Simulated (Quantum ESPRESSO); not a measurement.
# CaF2 (Fm-3m): thermal conductivity from displaced supercells, part 3 of 6

Wanted: κ(T) of CaF2 with its sensitivity to mesh, solver and scattering.

Measurements to reproduce:
- thermal conductivity 9.76 W/m/K near room temperature (given in “Predicting the lattice thermal conductivity of solids by solving the Boltzmann transport equation: AFLOW - AAPL an automated, accurate and efficient framework”, 2017, arXiv:1611.05481)

Quantum ESPRESSO 7.5; DFT LDA, scalar-relativistic, plane waves, GBRV ultrasoft pseudopotentials.

So far. Step 2 (A first coarse run): The start is under -6.4 GPa at this level and looks like an insulator or semiconductor on this mesh. Step 3 (Finding the static equilibrium): After the last step pw.x solved the final cell once more on a basis chosen for it, which moves the energy without moving the atoms. The relaxed cell has a = 5.326 Å (conventional setting).

**4. Ground state at this cell**

A tight ground state at this cell gives the energy of this member; its pressure is the stress at this cutoff, which can carry an offset from the finite basis.

scf.in

```
&CONTROL
  calculation = 'scf'
  prefix      = 'x'
  outdir      = './tmp'
  pseudo_dir  = './pseudo'
  tprnfor     = .true.
  tstress     = .true.
/
&SYSTEM
  ibrav       = 0
  nat         = 3
  ntyp        = 2
  ecutwfc     = 45.0
  ecutrho     = 270.0
  occupations = 'fixed'
  nbnd        = 14
/
&ELECTRONS
  conv_thr         = 1.0d-12
  mixing_beta      = 0.7
  electron_maxstep = 100
/
ATOMIC_SPECIES
 Ca     40.0780  Ca.upf
 F      18.9984  F.upf
CELL_PARAMETERS angstrom
     0.000000000    2.663030348    2.663030348
     2.663030348    0.000000000    2.663030348
     2.663030348    2.663030348    0.000000000
ATOMIC_POSITIONS crystal
 Ca     0.000000000   0.000000000   0.000000000
 F      0.250000000   0.250000000   0.250000000
 F      0.750000000   0.750000000   0.750000000
K_POINTS automatic
 8 8 8 0 0 0
```

Started as:

```
> OMP_NUM_THREADS=1 mpirun -n 8 pw.x -nk 8 -in scf.in > scf.out
```

The log of the run:

```text
[banner, memory and clock lines left out]
Program PWSCF v.7.5

     Message from routine setup:
     using ibrav=0 with symmetry is DISCOURAGED, use correct ibrav instead

     G-vector sticks info

     bravais-lattice index     =            0
     lattice parameter (alat)  =       7.1169  a.u.
     unit-cell volume          =     254.8913 (a.u.)^3
     number of atoms/cell      =            3
     number of atomic types    =            2
     number of electrons       =        24.00
     number of Kohn-Sham states=           14
     kinetic-energy cutoff     =      45.0000  Ry
     charge density cutoff     =     270.0000  Ry
     scf convergence threshold =      1.0E-12
     mixing beta               =       0.7000
     number of iterations used =            8  plain     mixing
     Exchange-correlation=  SLA  PZ   NOGX NOGC
                           (   1   1   0   0   0   0   0)

     celldm(1)=   7.116886  celldm(2)=   0.000000  celldm(3)=   0.000000
     celldm(4)=   0.000000  celldm(5)=   0.000000  celldm(6)=   0.000000

     crystal axes: (cart. coord. in units of alat)
               a(1) = (   0.000000   0.707107   0.707107 )
               a(2) = (   0.707107   0.000000   0.707107 )
               a(3) = (   0.707107   0.707107   0.000000 )

     reciprocal axes: (cart. coord. in units 2 pi/alat)
               b(1) = ( -0.707107  0.707107  0.707107 )
               b(2) = (  0.707107 -0.707107  0.707107 )
               b(3) = (  0.707107  0.707107 -0.707107 )

     PseudoPot. # 1 for Ca read from file:
     ./pseudo/Ca.upf
     Pseudo is Ultrasoft + core correction, Zval = 10.0
     Using radial grid of  845 points,  6 beta functions with:
                l(1) =   0
                l(2) =   0
                l(3) =   1
                l(4) =   1
                l(5) =   2
                l(6) =   2
     Q(r) pseudized with  8 coefficients,  rinner =    1.500   1.500   1.500
                                                       1.500   1.500

     PseudoPot. # 2 for F  read from file:
     ./pseudo/F.upf
     Pseudo is Ultrasoft, Zval =  7.0
     Using radial grid of  799 points,  4 beta functions with:
                l(1) =   0
                l(2) =   0
                l(3) =   1
                l(4) =   1
     Q(r) pseudized with  8 coefficients,  rinner =    0.950   0.950   0.950

     atomic species   valence    mass     pseudopotential
     Ca               10.00    40.07800     Ca( 1.00)
     F                 7.00    18.99840     F ( 1.00)

     48 Sym. Ops., with inversion, found

   Cartesian axes

     site n.     atom                  positions (alat units)
         1        Ca     tau(   1) = (   0.0000000   0.0000000   0.0000000  )
         2        F      tau(   2) = (   0.3535534   0.3535534   0.3535534  )
         3        F      tau(   3) = (   1.0606602   1.0606602   1.0606602  )

     number of k points=    29
                       cart. coord. in units 2pi/alat
        k(    1) = (   0.0000000   0.0000000   0.0000000), wk =   0.0039062
        k(    2) = (   0.0883883   0.0883883  -0.0883883), wk =   0.0312500
        k(    3) = (   0.1767767   0.1767767  -0.1767767), wk =   0.0312500
        k(    4) = (   0.2651650   0.2651650  -0.2651650), wk =   0.0312500
        k(    5) = (  -0.3535534  -0.3535534   0.3535534), wk =   0.0156250
        k(    6) = (   0.1767767   0.0000000   0.0000000), wk =   0.0234375
        k(    7) = (   0.2651650   0.0883883  -0.0883883), wk =   0.0937500
        k(    8) = (   0.3535534   0.1767767  -0.1767767), wk =   0.0937500
        k(    9) = (  -0.2651650  -0.4419417   0.4419417), wk =   0.0937500
        k(   10) = (  -0.1767767  -0.3535534   0.3535534), wk =   0.0937500
        k(   11) = (  -0.0883883  -0.2651650   0.2651650), wk =   0.0937500
        k(   12) = (   0.0000000  -0.1767767   0.1767767), wk =   0.0468750
        k(   13) = (   0.3535534   0.0000000   0.0000000), wk =   0.0234375
        k(   14) = (   0.4419417   0.0883883  -0.0883883), wk =   0.0937500
        k(   15) = (  -0.1767767  -0.5303301   0.5303301), wk =   0.0937500
        k(   16) = (  -0.0883883  -0.4419417   0.4419417), wk =   0.0937500
[...]
k(   22) = (   0.3535534   0.1767767   0.0000000), wk =   0.0937500
        k(   23) = (  -0.2651650  -0.4419417   0.6187184), wk =   0.1875000
        k(   24) = (  -0.1767767  -0.3535534   0.5303301), wk =   0.0937500
        k(   25) = (  -0.1767767  -0.5303301   0.7071068), wk =   0.0937500
        k(   26) = (  -0.0883883  -0.4419417   0.6187184), wk =   0.1875000
        k(   27) = (   0.0000000  -0.3535534   0.5303301), wk =   0.0937500
        k(   28) = (  -0.7071068   0.1767767  -0.0000000), wk =   0.0468750
        k(   29) = (  -0.7071068   0.3535534   0.0000000), wk =   0.0234375

     Dense  grid:    19195 G-vectors     FFT dimensions: (  40,  40,  40)

     Smooth grid:    10417 G-vectors     FFT dimensions: (  32,  32,  32)

     Check: negative core charge=   -0.000002

     Initial potential from superposition of free atoms

     starting charge      23.9953, renormalised to      24.0000
     Starting wfcs are   18 randomized atomic wfcs

     per-process dynamical memory:    19.9 Mb

     Self-consistent Calculation

     iteration #  1     ecut=    45.00 Ry     beta= 0.70
     Davidson diagonalization with overlap
     ethr =  1.00E-02,  avg # of iterations =  2.0

     total energy              =    -172.46142117 Ry
     estimated scf accuracy    <       0.29881188 Ry

     iteration #  2     ecut=    45.00 Ry     beta= 0.70
     Davidson diagonalization with overlap
     ethr =  1.25E-03,  avg # of iterations =  3.0

     total energy              =    -172.52846899 Ry
     estimated scf accuracy    <       0.32429840 Ry

     iteration #  3     ecut=    45.00 Ry     beta= 0.70
     Davidson diagonalization with overlap
     ethr =  1.25E-03,  avg # of iterations =  2.0

     total energy              =    -172.59314796 Ry
     estimated scf accuracy    <       0.00148091 Ry

     iteration #  4     ecut=    45.00 Ry     beta= 0.70
     Davidson diagonalization with overlap
     ethr =  6.17E-06,  avg # of iterations =  5.4

     total energy              =    -172.59404256 Ry
     estimated scf accuracy    <       0.00177535 Ry

     iteration #  5     ecut=    45.00 Ry     beta= 0.70
     Davidson diagonalization with overlap
     ethr =  6.17E-06,  avg # of iterations =  2.0

     total energy              =    -172.59435973 Ry
     estimated scf accuracy    <       0.00001141 Ry

     iteration #  6     ecut=    45.00 Ry     beta= 0.70
     Davidson diagonalization with overlap
     ethr =  4.76E-08,  avg # of iterations =  4.9

     total energy              =    -172.59436887 Ry
     estimated scf accuracy    <       0.00001811 Ry

     iteration #  7     ecut=    45.00 Ry     beta= 0.70
     Davidson diagonalization with overlap
     ethr =  4.76E-08,  avg # of iterations =  2.2

     total energy              =    -172.59437203 Ry
     estimated scf accuracy    <       0.00000016 Ry

     iteration #  8     ecut=    45.00 Ry     beta= 0.70
     Davidson diagonalization with overlap
     ethr =  6.71E-10,  avg # of iterations =  4.0

     total energy              =    -172.59437212 Ry
     estimated scf accuracy    <          2.2E-09 Ry

     iteration #  9     ecut=    45.00 Ry     beta= 0.70
     Davidson diagonalization with overlap
     ethr =  9.37E-12,  avg # of iterations =  3.0

     total energy              =    -172.59437212 Ry
     estimated scf accuracy    <          1.3E-09 Ry

     iteration # 10     ecut=    45.00 Ry     beta= 0.70
     Davidson diagonalization with overlap
     ethr =  5.51E-12,  avg # of iterations =  1.5

     total energy              =    -172.59437212 Ry
     estimated scf accuracy    <          3.3E-10 Ry

     iteration # 11     ecut=    45.00 Ry     beta= 0.70
     Davidson diagonalization with overlap
     ethr =  1.40E-12,  avg # of iterations =  2.0

     total energy              =    -172.59437212 Ry
     estimated scf accuracy    <          3.2E-12 Ry

     iteration # 12     ecut=    45.00 Ry     beta= 0.70
     Davidson diagonalization with overlap
     ethr =  1.00E-13,  avg # of iterations =  2.3

     End of self-consistent calculation

          k = 0.0000 0.0000 0.0000 (  1291 PWs)   bands (ev):

   -31.4639 -16.0362 -15.0975 -12.6461 -12.6461 -12.6461   1.2856   1.2856
     1.2856   3.4323   3.4323   3.4323  11.0605  13.0244

          k = 0.0884 0.0884-0.0884 (  1303 PWs)   bands (ev):

   -31.4558 -16.0910 -15.1488 -12.6554 -12.6554 -12.5596   1.3676   1.3676
     1.4436   3.2264   3.3506   3.3506  11.4804  13.0665

          k = 0.1768 0.1768-0.1768 (  1314 PWs)   bands (ev):

   -31.4362 -16.1872 -15.3130 -12.6776 -12.6776 -12.3398   1.5799   1.5799
     1.8155   2.7990   3.1468   3.1468  12.4058  13.1642

          k = 0.2652 0.2652-0.2652 (  1299 PWs)   bands (ev):

   -31.4164 -16.2343 -15.5261 -12.6995 -12.6995 -12.1112   1.8281   1.8281
     2.1685   2.4439   2.9181   2.9181  13.2555  13.2555

          k =-0.3536-0.3536 0.3536 (  1308 PWs)   bands (ev):

   -31.4082 -16.2352 -15.6319 -12.7085 -12.7085 -12.0151   1.9536   1.9536
     2.2861   2.3342   2.8038   2.8038  13.2910  13.2910

          k = 0.1768 0.0000 0.0000 (  1307 PWs)   bands (ev):

   -31.4531 -16.1132 -15.1574 -12.6693 -12.6693 -12.5134   1.3511   1.3511
     1.5930   2.9240   3.4448   3.4448  11.6179  12.9850

          k = 0.2652 0.0884-0.0884 (  1315 PWs)   bands (ev):

   -31.4373 -16.1982 -15.2767 -12.6949 -12.6646 -12.3568   1.4829   1.4950
     1.9791   2.4491   3.3337   3.3698  12.3007  13.0551

          k = 0.3536 0.1768-0.1768 (  1306 PWs)   bands (ev):

   -31.4176 -16.2418 -15.5019 -12.7168 -12.6313 -12.1754   1.6797   1.7031
     2.0801   2.4287   3.1140   3.1617  12.6627  13.4053

          k =-0.2652-0.4419 0.4419 (  1303 PWs)   bands (ev):

   -31.4055 -16.2130 -15.7000 -12.7226 -12.6097 -12.0638   1.6955   1.9400
     1.9911   2.6963   2.8837   3.0160  12.7983  13.3988

          k =-0.1768-0.3536 0.3536 (  1295 PWs)   bands (ev):

   -31.4083 -16.2087 -15.6728 -12.7088 -12.6061 -12.1034   1.6024   2.0557
     2.1008   2.5577   2.6885   3.1959  12.8116  13.3024

          k =-0.0884-0.2652 0.2652 (  1305 PWs)   bands (ev):

   -31.4242 -16.2151 -15.4514 -12.6835 -12.6220 -12.2707   1.4818   1.8433
     2.1834   2.3998   2.8311   3.3849  12.6442  13.1703

          k = 0.0000-0.1768 0.1768 (  1311 PWs)   bands (ev):

   -31.4439 -16.1565 -15.2415 -12.6613 -12.6539 -12.4500   1.3819   1.5497
     1.7368   2.8445   3.1143   3.4581  12.0426  13.0724

          k = 0.3536 0.0000 0.0000 (  1299 PWs)   bands (ev):

   -31.4270 -16.2802 -15.2977 -12.7251 -12.7251 -12.2055   1.5396   1.5396
     1.8742   2.3882   3.4358   3.4358  12.3660  13.4025

          k = 0.4419 0.0884-0.0884 (  1299 PWs)   bands (ev):

   -31.4111 -16.3308 -15.4514 -12.7504 -12.6872 -12.0724   1.4264   1.6988
     1.7019   2.8603   3.3262   3.3328  12.2635  13.6878

          k =-0.1768-0.5303 0.5303 (  1290 PWs)   bands (ev):

   -31.3991 -16.2639 -15.7138 -12.7562 -12.5468 -12.0513   1.2493   1.7860
     1.9224   3.0604   3.1638   3.2540  12.2617  13.6777

          k =-0.0884-0.4419 0.4419 (  1291 PWs)   bands (ev):

   -31.3979 -16.1086 -15.9199 -12.7391 -12.4048 -12.1625   1.2949   1.8092
     2.1800   2.6808   3.0169   3.4242  12.3502  13.5191

          k = 0.0000-0.3536 0.3536 (  1304 PWs)   bands (ev):

[...]
k = 0.5303-0.0000 0.0000 (  1298 PWs)   bands (ev):

[...]
k =-0.0884-0.6187 0.6187 (  1299 PWs)   bands (ev):

[...]
k = 0.0000-0.5303 0.5303 (  1296 PWs)   bands (ev):

[...]
k =-0.7071 0.0000 0.0000 (  1298 PWs)   bands (ev):

[...]
k = 0.3536 0.1768 0.0000 (  1307 PWs)   bands (ev):

   -31.4215 -16.2519 -15.4323 -12.7107 -12.6268 -12.2320   1.4805   1.7600
[...]
k =-0.2652-0.4419 0.6187 (  1299 PWs)   bands (ev):

   -31.4056 -16.2234 -15.6890 -12.7357 -12.5091 -12.1527   1.4977   1.6727
[...]
k =-0.1768-0.3536 0.5303 (  1286 PWs)   bands (ev):

   -31.3990 -16.1498 -15.8595 -12.7468 -12.4495 -12.1257   1.5033   1.5800
[...]
k =-0.1768-0.5303 0.7071 (  1289 PWs)   bands (ev):

   -31.3991 -16.3360 -15.6088 -12.7768 -12.6111 -11.9999   1.1271   1.6485
     1.9829   3.0874   3.2668   3.3884  12.1210  13.7803

          k =-0.0884-0.4419 0.6187 (  1294 PWs)   bands (ev):

   -31.3925 -16.2102 -15.8606 -12.7867 -12.4225 -12.0726   1.1095   1.5559
     2.2513   2.8156   3.3341   3.4963  12.1447  13.7234

          k = 0.0000-0.3536 0.5303 (  1296 PWs)   bands (ev):

   -31.3952 -16.0951 -15.9639 -12.7677 -12.2747 -12.2424   1.3072   1.4906
     2.4754   2.5079   3.2225   3.4805  12.2513  13.5830

          k =-0.7071 0.1768-0.0000 (  1298 PWs)   bands (ev):

   -31.3899 -16.3681 -15.6783 -12.8055 -12.6072 -11.9027   0.8109   1.7252
     2.1002   3.0618   3.3248   3.6604  11.9382  13.6822

          k =-0.7071 0.3536 0.0000 (  1316 PWs)   bands (ev):

   -31.3898 -16.0578 -16.0578 -12.8078 -12.2188 -12.2188   1.1793   1.3365
     2.5595   2.5595   3.3800   3.6010  12.1394  13.7245

     highest occupied, lowest unoccupied level (ev):     3.7048   11.0605

!    total energy              =    -172.59437212 Ry
     estimated scf accuracy    <          1.2E-13 Ry

     The total energy is the sum of the following terms:
     one-electron contribution =     -63.58616379 Ry
     hartree contribution      =      44.42204937 Ry
     xc contribution           =     -30.31414285 Ry
     ewald contribution        =    -123.11611485 Ry

     convergence has been achieved in  12 iterations

     Forces acting on atoms (cartesian axes, Ry/au):

     atom    1 type  1   force =     0.00000000    0.00000000    0.00000000
     atom    2 type  2   force =    -0.00000000    0.00000000    0.00000000
     atom    3 type  2   force =     0.00000000   -0.00000000    0.00000000

     Total force =     0.000000     Total SCF correction =     0.000000

     Computing stress (Cartesian axis) and pressure

          total   stress  (Ry/bohr**3)                   (kbar)     P=       -0.09
  -0.00000060   0.00000000   0.00000000           -0.09        0.00        0.00
   0.00000000  -0.00000060   0.00000000            0.00       -0.09        0.00
   0.00000000   0.00000000  -0.00000060            0.00        0.00       -0.09

     XML data file, charge density, pseudopotentials, collected wavefunctions
```

The job ended after 2 s (8 MPI ranks of Arm Neoverse V2, shared host; 16 s of CPU time).

On a basis chosen for the relaxed cell the pressure is -0.009 GPa, small enough for phonons.

(Continued in part 4 of 6.)

[Logs are printed without paths, hosts, clocks, repeated set-up lines and the standing remarks that a program may print on its own settings, such as how far it seeks lower states.]

[Hosts, paths, dates, database ids (printed as entryN), source tags and the programs' standing remarks are cut or masked in the printed files.]

[A step with changed settings may run another functional than the one named; its input shows which.]

[Of the runs on displaced cells, only some may be shown.]
